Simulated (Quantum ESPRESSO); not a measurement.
Computed results, one entry a study.

## Aluminum (Fm-3m): from the cell to the phonon bands

The structure is cubic, space group Fm-3m (No. 225). Conventional cell: a = 3.978 Å, b = 3.978 Å, c = 3.978 Å, α = 90.00°, β = 90.00°, γ = 90.00°. Nearest to Al lie 12 Al at 2.81 Å.

```xyz
1
Lattice="-1.9892 0.0000 1.9892 0.0000 1.9892 1.9892 -1.9892 1.9892 0.0000" Properties=species:S:1:pos:R:3 pbc="T T T"
Al    0.0000    0.0000    0.0000
```

| Item | Value |
| --- | --- |
| method | DFT LDA, scalar-relativistic, plane waves, PseudoDojo norm-conserving pseudopotentials |
| program | Quantum ESPRESSO 7.5 |
| settings of one run | cutoff 48 Ry, 16×16×16 k-mesh, Marzari-Vanderbilt occupations, smearing width 0.02 Ry, response threshold 1.00e-18, 4×4×4 q-mesh |
| notes | In a metal the frequencies hang on the k mesh and the smearing, most of all near Kohn anomalies. |
| space group after relaxation | Fm-3m |
| volume per atom | 15.7 Å³ |
| q mesh | 4×4×4 |
| lowest mode on the q mesh (acoustic ones at the zone centre apart) | 115.4 cm⁻¹ |
| zero-point energy per atom | 40.1 meV |
| heat capacity at 300 K | 22.7 J/(mol atoms K) |
| vibrational entropy at 300 K | 26.5 J/(mol atoms K) |
| imaginary modes on the q mesh | none |

Aluminum (Fm-3m) is dynamically stable on the 4×4×4 mesh; its spectrum reaches 329 cm⁻¹. These are harmonic frequencies at zero temperature: anharmonic shifts and linewidths and thermal expansion are left out.

Measured cost of this study's runs, whether or not they are used above (LDA, Al, 1 atom), on shared hosts:

| program | run | k-mesh | cutoff | q-mesh | hardware | runs | wall time |
| --- | --- | --- | --- | --- | --- | --- | --- |
| Quantum ESPRESSO's pw.x | SCF | 8×8×8 | 48 Ry | – | 4 MPI ranks of Arm Neoverse V1 | 1 | 1 s |
| Quantum ESPRESSO's pw.x | cell relaxation | 16×16×16 | 58 Ry | – | 4 MPI ranks of Arm Neoverse V1 | 1 | 14 s |
| Quantum ESPRESSO's pw.x | SCF | 16×16×16 | 48 Ry | – | 4 MPI ranks of Arm Neoverse V1 | 1 | 2.8 s |
| Quantum ESPRESSO's ph.x | phonons by linear response | 16×16×16 | 48 Ry | 4×4×4 | 4 MPI ranks of Arm Neoverse V1 | 1 | 5.9 min |
| Quantum ESPRESSO's q2r.x | real-space force constants | 16×16×16 | 48 Ry | 4×4×4 | 1 thread of Arm Neoverse V1 | 1 | 0.46 s |
| Quantum ESPRESSO's matdyn.x | phonon dispersion | 16×16×16 | 48 Ry | 4×4×4 | 1 thread of Arm Neoverse V1 | 2 | 0.46 s each |
| Quantum ESPRESSO's matdyn.x | phonon density of states | 16×16×16 | 48 Ry | 4×4×4 | 1 thread of Arm Neoverse V1 | 1 | 2.3 s |

Each time is that of one step. Some steps read the files of earlier runs, which need not all be listed here.

[Host names and launcher messages were left out of these logs when they were recorded.]

[Logs are printed without paths, hosts, clocks, repeated set-up lines and the standing remarks that a program may print on its own settings, such as how far it seeks lower states.]

[Hosts, paths, dates, database ids (printed as entryN), source tags and the programs' standing remarks are cut or masked in the printed files.]
